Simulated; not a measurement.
# The (100) face of hcp Y (10-atom slab): surface electronic structure

How far below the vacuum do the levels of the (100) face of hcp Y (10-atom slab) lie, and where along the normal do they sit?

Program: an electronic-structure code. Level of theory: DFT, PBEsol, plane-wave PAW, default files, scalar-relativistic. Results are calculated unless marked as measured.

## Step 1: The structure

The cell holds 10 atoms: 10 Y. Cell: a = 3.647 Å, b = 5.731 Å, c = 30.741 Å, α = 90.0°, β = 90.0°, γ = 90.0°. It derives from Y. How the cell was made: stoichiometric; both faces alike. Regions: L1, 1 atom (1 Y); L2, 1 atom (1 Y); L3, 1 atom (1 Y); mid, 2 atoms (2 Y); rest, 5 atoms (5 Y). Vacuum lies along c.

Coordinates:

```xyz
10
Lattice="3.6474 0.0000 0.0000 0.0000 5.7306 0.0000 0.0000 0.0000 30.7408" Properties=species:S:1:pos:R:3
Y     3.6474    4.2980   22.7408
Y     3.6474    1.4326   20.6350
Y     1.8237    4.2980   19.5821
Y     1.8237    1.4326   17.4762
Y     3.6474    4.2980   16.4233
Y     3.6474    1.4326   14.3175
Y     1.8237    4.2980   13.2646
Y     1.8237    1.4326   11.1587
Y     3.6474    4.2980   10.1058
Y     3.6474    1.4326    8.0000
```

## Step 2: Relaxation

Levels and vacuum steps follow bond lengths, so the atoms are relaxed first. 4 atoms are held to stand for the bulk.

The input, input.yaml:

```yaml
crystal:
  lattice:
    - [3.6474, 0.0, 0.0]
    - [0.0, 5.7306, 0.0]
    - [0.0, 0.0, 30.740791603]
  atoms:
    - { symbol: "Y", position: [1.0, 0.75, 0.739759467] }
    - { symbol: "Y", position: [1.0, 0.25, 0.671256762] }
    - { symbol: "Y", position: [0.5, 0.75, 0.63700541] }
    - { symbol: "Y", position: [0.5, 0.25, 0.568502705] }
    - { symbol: "Y", position: [1.0, 0.75, 0.534251352] }
    - { symbol: "Y", position: [1.0, 0.25, 0.465748648] }
    - { symbol: "Y", position: [0.5, 0.75, 0.431497295] }
    - { symbol: "Y", position: [0.5, 0.25, 0.36299459] }
    - { symbol: "Y", position: [1.0, 0.75, 0.328743238] }
    - { symbol: "Y", position: [1.0, 0.25, 0.260240533] }
kpoints:
  mp_grid: { grid: [8, 6, 1] }
scf:
  occupations: { method: fermi_dirac, width: 0.05 }
  n_extra_bands: 10
hamiltonian:
  xc: pbesol
  pseudopotentials: { kind: paw }
output:
  forces: true
  write_potential: true
  volumetric_format: []
relax:
  f_tol: 0.03
  max_steps: 45
  constraints: [{ sites: [3, 4, 5, 6] }]
```

On the command line:

```
$ dft run input.yaml --threads 4 --pin off --max-ram 12288MiB --backend cpu --events-out ev --progress --plain --runs-dir out
```

Numbers of over 12 decimals in the logs are rounded to 6 here.

The log of the run:

```text
scf.n_extra_bands = 10 over 55 filled bands (N_el = 110.0): the run solves 65 bands
Engine: dft, aarch64-unknown-linux-gnu
Pseudopotentials: kind: paw
Pseudopotential: Y, paw, valence charge 11, recommended cutoff 420 eV (normal), Y.paw
Functional definition: PBEsol
  exchange = pbesol_x
  correlation = pbesol_c
Crystal: 10 atoms, lattice volume = 642.538 Å³
Basis set: ecut = 420 eV, 12577 PW (Γ), exchange–correlation on 50×80×432 points (8 copies of the dense FFT grid, shifted against one another)
Bands: 65, of which v1, the nominal top of the filled ones, is band 55 counted from 1 (54 counted from 0)
Symmetry: 8 space group operations
Space group: Pmma (ITA 51), of the structure as read, at distance tolerance 8.6e-5 Å
k-points: 20 of 48
Non-local potential: Y, projectors of the file, l = 0: 3, l = 1: 2, l = 2: 2, l = 3: 1
PAW form: soft (Blöchl's): semilocal exchange-correlation on the pseudo side does not see the compensation charge
PAW frozen core: Y, regenerated for the run's functional, and the local potential with it (the file was generated under x = pbe(κ = 0.804, μ = 0.219515), c = pbe(β = 0.066725))
PAW one-centre angular grid: Y, 590 points (default); XC on 64 Gauss nodes
Initial density: superposition of atomic densities (neutral atoms: chi_scale 0, normalization atom), corrected by the library's trained network
Initial wavefunctions: pseudopotential atomic-orbital guess
Functional: x = pbesol(κ = 0.804, μ = 0.123457), c = pbesol(β = 0.046)
SCF iter   1: F=—  HF=-37947.010128 eV  |F-HF|=—  |Δ(HF+E_count)|=         —  Δρ=5.73e-3  dr2=8.43e0  ethr=1.77e-3  ⟨swp⟩=10.6  Hψ=5811  notcnv=0
preconditioner: auto → LDOS  [metal: Δε(μ)=0.011 eV  Ē_g=1.705 eV  σ=0.050 eV  W_gap=0.06  n_scr=74 (ndim 8)  ℏωp=8.0 eV  f_vac=0.402  D(μ)=24.65/eV (n_scr^D=206)  β→1.0]
SCF iter   2: F=—  HF=-37946.889975 eV  |F-HF|=—  |Δ(HF+E_count)|=   1.20e-1  Δρ=1.80e-3  dr2=3.87e-2  ethr=1.77e-3  ⟨swp⟩=1.5  Hψ=1518  notcnv=0  defer=1
SCF iter   3: F=—  HF=-37946.892522 eV  |F-HF|=—  |Δ(HF+E_count)|=   2.55e-3  Δρ=8.87e-4  dr2=4.97e-2  ethr=3.52e-5  ⟨swp⟩=3.5  Hψ=2742  notcnv=0
SCF iter   4: F=—  HF=-37946.890945 eV  |F-HF|=—  |Δ(HF+E_count)|=   1.58e-3  Δρ=2.75e-4  dr2=2.98e-3  ethr=3.52e-5  ⟨swp⟩=1.6  Hψ=1342  notcnv=0
SCF iter   5: F=—  HF=-37946.890818 eV  |F-HF|=—  |Δ(HF+E_count)|=   1.27e-4  Δρ=1.07e-4  dr2=2.69e-4  ethr=2.71e-6  ⟨swp⟩=2.8  Hψ=2252  notcnv=0
SCF iter   6: F=—  HF=-37946.890848 eV  |F-HF|=—  |Δ(HF+E_count)|=   2.95e-5  Δρ=3.61e-5  dr2=2.88e-5  ethr=2.45e-7  ⟨swp⟩=2.2  Hψ=2115  notcnv=0
SCF iter   7: F=-37946.890857 eV  HF=-37946.890857 eV  |F-HF|=2.63e-7  |Δ(HF+E_count)|=   9.32e-6  Δρ=1.25e-5  dr2=2.49e-6  ethr=2.05e-8  ⟨swp⟩=15.5  Hψ=12308  notcnv=0
SCF 1 converged in 7 iterations: F = -37946.890857 eV  dr2 = 2.49e-6
  Residual-converged pass: ⟨swp⟩=1.0  Hψ=1380  notcnv=0  max |occ|·‖R‖ = 7.1e-9 eV (tolerance 1.0e-8 eV)  dr2=2.49e-6  dr2_onsite=1.07e-8  max |Δocc| = 6.8e-10
  greatest PAW one-centre occupation: 0.993 electrons in one spin orbital (limit 2), on the Y atom at site 9 (counted from 0), in its partial waves of l = 0
relax step   1: F+E_penalty+E_count = -37946.89085736 eV  Δ(F+E_penalty+E_count) = +0.000e0 eV  max|allowed force component| = 6.920e-1 eV/Å  Δτ_max = 0.0000 Å  (7 SCF iters, dr2 threshold 2.25e-5 eV, accepted)
Initial density: handed on by an earlier stage of this run
Initial wavefunctions: those handed on with the density
iter 1 solved again at ethr=1.27e-3 eV; its pass at ethr=3.10e-3 eV (dr2=1.40e0 eV) is discarded
SCF iter   1: F=—  HF=-37947.186006 eV  |F-HF|=—  |Δ(HF+E_count)|=         —  Δρ=4.72e-3  dr2=1.24e0  ethr=1.27e-3  ⟨swp⟩=1.3  Hψ=4054  notcnv=0  defer=2
preconditioner: auto → LDOS  [metal: Δε(μ)=0.011 eV  Ē_g=1.795 eV  σ=0.050 eV  W_gap=0.06  n_scr=74 (ndim 8)  ℏωp=8.0 eV  f_vac=0.415  D(μ)=21.69/eV (n_scr^D=174)  β→1.0]
SCF iter   2: F=—  HF=-37947.096995 eV  |F-HF|=—  |Δ(HF+E_count)|=   8.90e-2  Δρ=1.87e-3  dr2=6.87e-2  ethr=1.13e-3  ⟨swp⟩=2.8  Hψ=1653  notcnv=0  defer=1
SCF iter   3: F=—  HF=-37947.094054 eV  |F-HF|=—  |Δ(HF+E_count)|=   2.94e-3  Δρ=7.90e-4  dr2=2.46e-2  ethr=6.24e-5  ⟨swp⟩=2.9  Hψ=2448  notcnv=0  defer=1
SCF iter   4: F=—  HF=-37947.093187 eV  |F-HF|=—  |Δ(HF+E_count)|=   8.67e-4  Δρ=4.07e-4  dr2=4.12e-3  ethr=2.23e-5  ⟨swp⟩=1.8  Hψ=1361  notcnv=0
SCF iter   5: F=—  HF=-37947.092935 eV  |F-HF|=—  |Δ(HF+E_count)|=   2.52e-4  Δρ=1.06e-4  dr2=2.57e-4  ethr=3.75e-6  ⟨swp⟩=2.2  Hψ=2215  notcnv=0
SCF iter   6: F=-37947.092930 eV  HF=-37947.092938 eV  |F-HF|=8.45e-6  |Δ(HF+E_count)|=   3.25e-6  Δρ=2.97e-5  dr2=2.79e-5  ethr=2.72e-8  ⟨swp⟩=13.8  Hψ=12620  notcnv=0
SCF 2 converged in 6 iterations: F = -37947.092930 eV  dr2 = 2.79e-5
  Residual-converged pass: ⟨swp⟩=1.1  Hψ=1382  notcnv=0  max |occ|·‖R‖ = 7.0e-9 eV (tolerance 1.0e-8 eV)  dr2=2.79e-5  dr2_onsite=4.65e-8  max |Δocc| = 2.7e-10
relax step   2: F+E_penalty+E_count = -37947.09292981 eV  Δ(F+E_penalty+E_count) = -2.021e-1 eV  max|allowed force component| = 2.904e-1 eV/Å  Δτ_max = 0.1982 Å  (6 SCF iters, dr2 threshold 2.99e-5 eV, accepted)
iter 1 solved again at ethr=2.07e-3 eV; its pass at ethr=3.10e-3 eV (dr2=2.28e0 eV) is discarded
SCF iter   1: F=—  HF=-37947.212916 eV  |F-HF|=—  |Δ(HF+E_count)|=         —  Δρ=4.74e-3  dr2=1.82e0  ethr=2.07e-3  ⟨swp⟩=1.1  Hψ=4026  notcnv=0
preconditioner: auto → LDOS  [metal: Δε(μ)=0.011 eV  Ē_g=1.816 eV  σ=0.050 eV  W_gap=0.05  n_scr=74 (ndim 8)  ℏωp=8.0 eV  f_vac=0.428  D(μ)=21.44/eV (n_scr^D=174)  β→1.0]
SCF iter   2: F=—  HF=-37947.131927 eV  |F-HF|=—  |Δ(HF+E_count)|=   8.10e-2  Δρ=1.95e-3  dr2=6.09e-2  ethr=1.66e-3  ⟨swp⟩=2.2  Hψ=1401  notcnv=0
SCF iter   3: F=—  HF=-37947.128223 eV  |F-HF|=—  |Δ(HF+E_count)|=   3.70e-3  Δρ=8.61e-4  dr2=2.49e-2  ethr=5.54e-5  ⟨swp⟩=3.0  Hψ=2484  notcnv=0
SCF iter   4: F=—  HF=-37947.127681 eV  |F-HF|=—  |Δ(HF+E_count)|=   5.42e-4  Δρ=4.03e-4  dr2=4.09e-3  ethr=2.26e-5  ⟨swp⟩=1.8  Hψ=1416  notcnv=0
SCF iter   5: F=—  HF=-37947.127165 eV  |F-HF|=—  |Δ(HF+E_count)|=   5.16e-4  Δρ=1.37e-4  dr2=5.48e-4  ethr=3.72e-6  ⟨swp⟩=2.5  Hψ=1851  notcnv=0
SCF iter   6: F=—  HF=-37947.127141 eV  |F-HF|=—  |Δ(HF+E_count)|=   2.43e-5  Δρ=3.59e-5  dr2=2.71e-5  ethr=4.98e-7  ⟨swp⟩=2.1  Hψ=1582  notcnv=0
SCF iter   7: F=—  HF=-37947.127148 eV  |F-HF|=—  |Δ(HF+E_count)|=   6.84e-6  Δρ=1.21e-5  dr2=6.51e-6  ethr=4.79e-9  ⟨swp⟩=15.4  Hψ=12216  notcnv=0
SCF iter   8: F=-37947.127148 eV  HF=-37947.127148 eV  |F-HF|=1.10e-7  |Δ(HF+E_count)|=   7.19e-7  Δρ=4.98e-6  dr2=4.07e-7  ethr=4.79e-9  ⟨swp⟩=13.2  Hψ=10468  notcnv=0
SCF 3 converged in 8 iterations: F = -37947.127148 eV  dr2 = 4.07e-7
relax step   3: F+E_penalty+E_count = -37947.12714818 eV  Δ(F+E_penalty+E_count) = -3.422e-2 eV  max|allowed force component| = 1.023e-1 eV/Å  Δτ_max = 0.1921 Å  (8 SCF iters, dr2 threshold 5.27e-6 eV, accepted)
SCF iter   1: F=—  HF=-37947.135453 eV  |F-HF|=—  |Δ(HF+E_count)|=         —  Δρ=1.16e-3  dr2=9.11e-2  ethr=9.51e-4  ⟨swp⟩=3.5  Hψ=2090  notcnv=0
preconditioner: auto → LDOS  [metal: Δε(μ)=0.005 eV  Ē_g=1.766 eV  σ=0.050 eV  W_gap=0.03  n_scr=74 (ndim 8)  ℏωp=8.0 eV  f_vac=0.421  D(μ)=22.36/eV (n_scr^D=186)  β→1.0]
SCF iter   2: F=—  HF=-37947.131466 eV  |F-HF|=—  |Δ(HF+E_count)|=   3.99e-3  Δρ=4.98e-4  dr2=4.53e-3  ethr=8.28e-5  ⟨swp⟩=1.4  Hψ=1509  notcnv=0
SCF iter   3: F=—  HF=-37947.131288 eV  |F-HF|=—  |Δ(HF+E_count)|=   1.78e-4  Δρ=2.37e-4  dr2=2.20e-3  ethr=4.12e-6  ⟨swp⟩=2.2  Hψ=2218  notcnv=0
SCF iter   4: F=—  HF=-37947.131202 eV  |F-HF|=—  |Δ(HF+E_count)|=   8.54e-5  Δρ=7.93e-5  dr2=7.65e-5  ethr=2.00e-6  ⟨swp⟩=2.0  Hψ=1491  notcnv=0
SCF iter   5: F=—  HF=-37947.130946 eV  |F-HF|=—  |Δ(HF+E_count)|=   2.56e-4  Δρ=3.14e-5  dr2=2.71e-5  ethr=6.96e-8  ⟨swp⟩=2.6  Hψ=2325  notcnv=0
SCF iter   6: F=-37947.130946 eV  HF=-37947.130946 eV  |F-HF|=1.52e-7  |Δ(HF+E_count)|=   2.03e-7  Δρ=8.46e-6  dr2=1.15e-6  ethr=1.18e-9  ⟨swp⟩=11.9  Hψ=11434  notcnv=0
SCF 4 converged in 6 iterations: F = -37947.130946 eV  dr2 = 1.15e-6
relax step   4: F+E_penalty+E_count = -37947.13094596 eV  Δ(F+E_penalty+E_count) = -3.798e-3 eV  max|allowed force component| = 9.562e-3 eV/Å  Δτ_max = 0.0471 Å  (6 SCF iters, dr2 threshold 1.30e-6 eV, accepted)
iter 1 solved again at ethr=1.04e-9 eV; its pass at ethr=3.10e-3 eV (dr2=1.15e-6 eV) is discarded
SCF iter   1: F=—  HF=-37947.130976 eV  |F-HF|=—  |Δ(HF+E_count)|=         —  Δρ=8.47e-6  dr2=1.15e-6  ethr=1.04e-9  ⟨swp⟩=1.1  Hψ=3168  notcnv=0
preconditioner: auto → LDOS  [metal: Δε(μ)=0.008 eV  Ē_g=1.774 eV  σ=0.050 eV  W_gap=0.04  n_scr=74 (ndim 8)  ℏωp=8.0 eV  f_vac=0.422  D(μ)=22.26/eV (n_scr^D=186)  β→1.0]
SCF iter   2: F=—  HF=-37947.130946 eV  |F-HF|=—  |Δ(HF+E_count)|=   2.93e-5  Δρ=4.27e-6  dr2=6.68e-7  ethr=1.04e-9  ⟨swp⟩=2.4  Hψ=1908  notcnv=0
SCF iter   3: F=—  HF=-37947.130946 eV  |F-HF|=—  |Δ(HF+E_count)|=   9.13e-8  Δρ=2.30e-6  dr2=1.00e-7  ethr=6.07e-10  ⟨swp⟩=2.0  Hψ=1773  notcnv=0
SCF iter   4: F=-37947.130946 eV  HF=-37947.130946 eV  |F-HF|=3.93e-8  |Δ(HF+E_count)|=   3.14e-8  Δρ=1.05e-6  dr2=4.45e-8  ethr=9.09e-11  ⟨swp⟩=11.6  Hψ=9180  notcnv=0
SCF 5 converged in 4 iterations: F = -37947.130946 eV  dr2 = 4.45e-8
relax step   5: F+E_penalty+E_count = -37947.13094639 eV  Δ(F+E_penalty+E_count) = -4.283e-7 eV  max|allowed force component| = 9.551e-3 eV/Å  Δτ_max = 0.0000 Å  (4 SCF iters, accepted)
NSCF: frozen V_eff on 20 k-points
the search or the solves at the SCF's close seem to have found levels that the self-consistency loop had missed (the run counts 1). By its estimate they hold under 1e-12 electrons; where the run keeps them, the occupations were computed again with them
WARN: The output density's exchange-correlation potential varies sharply where the density is thin. Do not read a vacuum level from v_tot or v_xc, or from such a field of the output density. On a cell that repeats whose density bears no net charge and no dipole along the vacuum's axis use v_es (v_loc + v_h of the components); under efield.dipole_correction with no amplitude use v_es + v_field, which holds any externa [...]
SCF converged after 4 iterations
Free energy (F): -37947.130946 eV
Harris-Foulkes:  -37947.130946 eV  (|F-HF|=3.93e-8)
Internal energy: -37946.948740 eV  (E = F + TS)
E sigma→0 (E₀):  -37947.039843 eV
Entropy (-TS):   -0.182207 eV (-18.221 meV/atom)
Fermi energy:    3.357150 eV
--- Per-component energies (eV) ---
  E_band       = -1877.883498
  E_kinetic    = 3039.465667
  E_local      = -72629.535713  (includes V_loc(G=0)·N_el)
  E_nonlocal   = 519.066943
  E_hartree    = 34854.936637
  E_xc         = -1708.217751
  E_vxc        = -1969.852517  (∫ρ·V_xc dr)
  E_paw        = -27734.650023  (= ΣΔE_a)
  E_vpaw       = -546.939921  (= ΣTr[D̂ρ^β])
  E_aug_tail   = 0.000025  (compensation charges beyond the density's cutoff)
  E_ewald      = 25710.497747
  E_core_change = 1.487728  (= ΣΔE_core)
  E_smearing   = -0.182207  (= −TS)
  E_closure    = 0.000000  (closes the sum)
  Σ components = -37947.130946   (vs F -37947.130946, Δ=0.00e0)
--- Forces (eV/Å), atoms counted from 1 ---
  atom   1  Y      0.00000000     0.00000000    -0.00955054
  atom   2  Y      0.00000000     0.00000000     0.00291390
  atom   3  Y      0.00000000     0.00000000     0.00752787
  atom   4  Y      0.00000000     0.00000000    -0.18644497
  atom   5  Y      0.00000000     0.00000000    -0.10471134
  atom   6  Y      0.00000000     0.00000000     0.10471134
  atom   7  Y      0.00000000     0.00000000     0.18644497
  atom   8  Y      0.00000000     0.00000000    -0.00752787
  atom   9  Y      0.00000000     0.00000000    -0.00291390
  atom  10  Y      0.00000000     0.00000000     0.00955054
  max |Σ_I F_I| component: 1.04e-17 eV/Å
--- Band table (eV; the first three rows and the last of 20) ---
  k-point 0: bands = [... 51 lower, 2.9271, 3.1983, 3.2220, 3.3505, 3.4400, 3.7546, 3.8237, 4.0706, ... 6 higher]
  k-point 1: bands = [... 51 lower, 2.9498, 3.1938, 3.2204, 3.2884, 3.4588, 3.6026, 3.8137, 3.9513, ... 6 higher]
  k-point 2: bands = [... 51 lower, 3.1319, 3.3009, 3.3402, 3.3617, 3.4723, 3.6562, 3.7357, 3.9492, ... 6 higher]
  k-point 19: bands = [... 51 lower, 3.0304, 3.4300, 3.4300, 3.4668, 3.4668, 3.5936, 3.5936, 3.7701, ... 6 higher]
--- Relaxed structure (5 steps of the walk, 5 accepted, 0 SCFs on fresh bases) ---
  F+E_penalty+E_count = -37947.13094639 eV   max|allowed force component| = 9.551e-3 eV/Å
  atoms:
    - { symbol: Y, position: [1.0, 0.750000, 0.728597] }
    - { symbol: Y, position: [1.0, 0.250000, 0.667597] }
    - { symbol: Y, position: [0.5, 0.750000, 0.635258] }
    - { symbol: Y, position: [0.5, 0.250000, 0.568503] }
    - { symbol: Y, position: [1.0, 0.750000, 0.534251] }
    - { symbol: Y, position: [1.0, 0.250000, 0.465749] }
    - { symbol: Y, position: [0.5, 0.750000, 0.431497] }
    - { symbol: Y, position: [0.5, 0.250000, 0.364742] }
    - { symbol: Y, position: [1.0, 0.750000, 0.332403] }
    - { symbol: Y, position: [1.0, 0.250000, 0.271403] }
```

Wall time 62 s (4 threads of Arm Neoverse V1, shared host); peak memory 1.6 GiB.

Relaxation path:

```csv
step,energy less that of the first step (eV),largest force component (eV/Å)
1,0.0000,0.6920
2,-0.2021,0.2904
3,-0.2363,0.1023
4,-0.2401,0.0096
5,-0.2401,0.0096
```

Forces are held to the 8 operations that the run works with; a distortion that breaks them can't arise in this run.

The atoms that moved most (Å):

```
atom     dx     dy      dz  length
  Y1  0.000  0.000  -0.343   0.343
 Y10  0.000  0.000   0.343   0.343
  Y2  0.000  0.000  -0.113   0.113
  Y9  0.000  0.000   0.113   0.113
  Y3  0.000  0.000  -0.054   0.054
  Y8  0.000  0.000   0.054   0.054
```

Numbers from this step:

* free energy: -37947.1309 eV
* energy at zero smearing: -37947.0398 eV
* smearing term TS: 0.1822 eV
* Fermi energy: 3.357 eV
* symmetry operations: 8
* work function, upper face: 2.900 eV
* work function, lower face: 2.900 eV

The relaxation ends 24 meV an atom lower, with a largest force component of 0.0096 eV/Å on the free atoms.

[end of part 1 of 3]

[Logs are printed without paths, hosts, clocks, repeated set-up lines and the standing remarks that a program may print on its own settings, such as how far it seeks lower states.]

[Hosts, paths, dates, database ids (printed as entryN), source tags and the programs' standing remarks are cut or masked in the printed files.]

[Maps of the electrostatic potential energy from the program leave out the sawtooth potential of an applied field or a dipole correction, so their vacuum need not be flat; work functions include it.]
